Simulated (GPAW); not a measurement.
# GeBi3: what the settings do to the optical spectrum

Settings are changed, step by step, from a base run on GeBi3.

Program: GPAW 26.7.0. Level of theory: DFT, PBE, plane-wave PAW (GPAW data sets), scalar-relativistic, RPA, optical limit. Results are calculated unless marked as measured.

This is a report of a sequence of runs, with most program output left out.

**1. The structure**

The structure is cubic, space group Fm-3m (No. 225). The conventional cell has a = 7.734 Å, b = 7.734 Å, c = 7.734 Å, α = 90.00°, β = 90.00°, γ = 90.00°. Bi has 8 Bi at 3.35 Å nearest. Bi has 4 Ge at 3.35 Å and 4 Bi at 3.35 Å nearest. Ge has 8 Bi at 3.35 Å nearest. Farther neighbours are not listed.

**2. Ground state**

First the ground state: is it a metal or has it a gap?

This step: DFT, PBE, plane-wave PAW (GPAW data sets), scalar-relativistic, ground state (GPAW 26.7.0).

gs.py reads:

```python
from ase import Atoms
from ase.dft.bandgap import bandgap
from gpaw import GPAW, PW, FermiDirac

atoms = Atoms(['Bi', 'Bi', 'Bi', 'Ge'],
              cell=[[0.000000000000, 3.866821000000, 3.866821000000],
                    [3.866821000000, 0.000000000000, 3.866821000000],
                    [3.866821000000, 3.866821000000, 0.000000000000]],
              scaled_positions=[[0.500000000000, 0.500000000000, 0.500000000000],
                                [0.750000000000, 0.750000000000, 0.750000000000],
                                [0.250000000000, 0.250000000000, 0.250000000000],
                                [0.000000000000, 0.000000000000, 0.000000000000]],
              pbc=[True, True, True])
atoms.calc = GPAW(mode=PW(450), xc='PBE', kpts={'size': (5, 5, 5), 'gamma': True},
                  occupations=FermiDirac(0.05), maxiter=150, txt='gs.txt')
print('energy (eV)', atoms.get_potential_energy())
print('Fermi level (eV)', atoms.calc.get_fermi_level())
print('valence electrons', atoms.calc.get_number_of_electrons())
print('gap (eV)', bandgap(atoms.calc, output=None)[0])
print('direct gap (eV)', bandgap(atoms.calc, direct=True, output=None)[0])
atoms.calc.write('gs.gpw')
```

The run is started by

```sh
$ OMP_NUM_THREADS=1 python gs.py
```

Wall time 18 s (1 thread of Arm Neoverse V1, shared host); peak memory 0.17 GiB.

This step gave:

- energy: -17.63 eV
- Fermi energy: 7.688 eV
- electrons: 49

There are states at the Fermi level within the smearing, so the occupations stay smeared and the carriers get a Drude term.

**3. Bands for the response**

At the fixed density, many empty bands are solved on the mesh of the response, since the spectrum sums over them.

This step: DFT, PBE, plane-wave PAW (GPAW data sets), scalar-relativistic, bands at fixed density (GPAW 26.7.0).

nscf.py reads:

```python
from ase.dft.bandgap import bandgap
from gpaw import GPAW, FermiDirac

calc = GPAW('gs.gpw').fixed_density(kpts={'size': (8, 8, 8), 'gamma': True}, nbands=85, convergence={'bands': 79},
                                    occupations=FermiDirac(0.05), txt='nscf.txt')
print('gap (eV)', bandgap(calc, output=None)[0])
print('direct gap (eV)', bandgap(calc, direct=True, output=None)[0])
print('top band over the Fermi level (eV)', min(calc.get_eigenvalues(kpt=k)[78] for k in range(len(calc.get_ibz_k_points()))) - calc.get_fermi_level())
calc.write('full.gpw', mode='all')
```

The run is started by

```sh
$ OMP_NUM_THREADS=1 python nscf.py
```

Run time: 3.6 min. Hardware: 1 thread; peak memory 0.29 GiB.

**4. Dielectric function, RPA**

Local fields let the induced charge screen the field inside the cell, which as a rule lowers ε, most along directions where the density is uneven.

This step: DFT, PBE, plane-wave PAW (GPAW data sets), scalar-relativistic, RPA, optical limit (GPAW 26.7.0).

df.py reads:

```python
from gpaw.response.df import DielectricFunction

df = DielectricFunction('full.gpw', frequencies={'type': 'nonlinear', 'domega0': 0.03, 'omega2': 8},
                        ecut=50,
                        eta=0.1,
                        nbands=79,
                        rate=0.05,
                        txt='df.txt')
for direction in ['x']:
    df.get_dielectric_function(xc='RPA', direction=direction, filename=f'df_{direction}.csv')
```

The run is started by

```sh
$ OMP_NUM_THREADS=1 python df.py
```

Elapsed: 46 s, on 1 thread; peak memory 0.42 GiB.

Read-outs, printed or worked out from the files:

| Quantity | Value |
| --- | --- |
| centre of weight of the strongest loss peak in the window | 18.82 eV |

Sum at mesh points, not converged in k. Table of Im ε, E ∥ x by photon energy; read off at these points:

```tsv
photon energy (eV)	Im ε, E ∥ x
1	59.8
2	20.4
3	9.93
4	2.18
5	5.08
6	2.43
7	1.67
8	0.870
9	0.744
10	0.552
11	0.546
12	0.727
13	0.510
14	0.589
15	0.452
16	0.360
17	0.191
18	0.210
19	0.117
20	0.0834
21	0.0907
22	0.0925
23	0.0719
24	0.195
25	0.274
26	0.276
27	0.410
```

**5. ALDA kernel**

The adiabatic LDA kernel adds short-range exchange and correlation to the response; in crystals it binds no excitons.

This step: DFT, PBE, plane-wave PAW (GPAW data sets), scalar-relativistic, linear-response TDDFT with the ALDA kernel, optical limit (GPAW 26.7.0).

df.py, as its differences from that of step 4:

```diff
@@ -9,2 +9,2 @@
 for direction in ['x']:
-    df.get_dielectric_function(xc='RPA', direction=direction, filename=f'df_{direction}.csv')
+    df.get_dielectric_function(xc='ALDA', direction=direction, filename=f'df_{direction}.csv')
```

The run is started by

```sh
$ OMP_NUM_THREADS=1 python df.py
```

It took 54 s on 1 thread; peak memory 1.2 GiB.

The runs together. Table of Im ε by photon energy; read off at these points:

```tsv
photon energy (eV)	base run	ALDA kernel
1	59.8	59.8
2	20.4	20.6
3	9.93	10.1
4	2.18	2.23
5	5.08	5.29
6	2.43	2.43
7	1.67	1.73
8	0.870	0.898
9	0.744	0.761
10	0.552	0.583
11	0.546	0.598
12	0.727	0.773
13	0.510	0.523
14	0.589	0.600
15	0.452	0.429
16	0.360	0.340
17	0.191	0.181
18	0.210	0.204
19	0.117	0.114
20	0.0834	0.0860
21	0.0907	0.0921
22	0.0925	0.0997
23	0.0719	0.0708
24	0.195	0.207
25	0.274	0.296
26	0.276	0.303
27	0.410	0.461
```

The centre of weight of the strongest loss peak stays at 18.8 eV, at about the same cost with the bands' step included (this step alone took 54 s, against 46 s).

**6. Local-field cutoff, 15 eV**

Local fields come from the short-wavelength part of the response; the cutoff sets how many plane waves describe it.

This step: DFT, PBE, plane-wave PAW (GPAW data sets), scalar-relativistic, RPA, optical limit (GPAW 26.7.0).

df.py reads:

```python
from gpaw.response.df import DielectricFunction

df = DielectricFunction('full.gpw', frequencies={'type': 'nonlinear', 'domega0': 0.03, 'omega2': 8},
                        ecut=15,
                        eta=0.1,
                        nbands=79,
                        rate=0.05,
                        txt='df.txt')
for direction in ['x']:
    df.get_dielectric_function(xc='RPA', direction=direction, filename=f'df_{direction}.csv')
```

The run is started by

```sh
$ OMP_NUM_THREADS=1 python df.py
```

The job ended after 43 s (1 thread; peak memory 0.28 GiB).

Numbers from this step:

* centre of weight of the strongest loss peak in the window: 18.85 eV

The local-field cutoff is low, so local fields may not be converged.

The runs together. The Im ε by photon energy; read off at these points:

```tsv
photon energy (eV)	base run	local-field cutoff, 15 eV
1	59.8	59.6
2	20.4	21.0
3	9.93	10.8
4	2.18	2.31
5	5.08	5.57
6	2.43	2.43
7	1.67	1.82
8	0.870	0.982
9	0.744	0.871
10	0.552	0.742
11	0.546	0.847
12	0.727	0.880
13	0.510	0.598
14	0.589	0.578
15	0.452	0.346
16	0.360	0.280
17	0.191	0.160
18	0.210	0.182
19	0.117	0.108
20	0.0834	0.0944
21	0.0907	0.0991
22	0.0925	0.122
23	0.0719	0.0910
24	0.195	0.247
25	0.274	0.311
26	0.276	0.319
27	0.410	0.402
```

The centre of weight of the strongest loss peak hardly moves (18.82 to 18.85 eV), at about the same cost with the bands' step included (this step alone took 43 s, against 46 s).

**7. Runs side by side**

Times include the step that made the bands; memory is that of the last step alone.

Times are for 1 thread of Arm Neoverse V1, shared host. The series side by side:

```tsv
no.	run	centre of weight of the strongest loss peak in the window (eV)	time	memory (GiB)
1	dielectric function, RPA	18.82	4.4 min	0.42
2	ALDA kernel	18.82	4.5 min	1.2
3	local-field cutoff, 15 eV	18.85	4.3 min	0.28
```

**8. Results**

```
centre of weight of the strongest loss peak in the window, first axis : 18.8 eV
```

**Reading.** The centre of weight of the loss peak changes by under 1 % in “local-field cutoff, 15 eV” and “ALDA kernel”. The carriers' damping of 0.05 eV is typed, not computed; it shapes the response at the lowest energies. Spin-orbit coupling is left out although heavy atoms are present. The curves end at 27 eV, about where the summed bands run out. GPAW's carrier term has the form −ωp²/(ω + i·rate)², which damps like twice the rate and fails at low energy, so the curves leave the lowest energies out. In the base run the sum runs over mesh points 0.18 Å⁻¹ apart with no interpolation, so peaks are partly noise of the mesh, and the Drude plasma energy, a sum over the Fermi surface, isn't converged.

[Machine, clock and banner lines and Python warnings are left out of the logs.]

[Logs are printed without paths, hosts, clocks, repeated set-up lines and the standing remarks that a program may print on its own settings, such as how far it seeks lower states.]

[Hosts, paths, dates, database ids (printed as entryN), source tags and the programs' standing remarks are cut or masked in the printed files.]
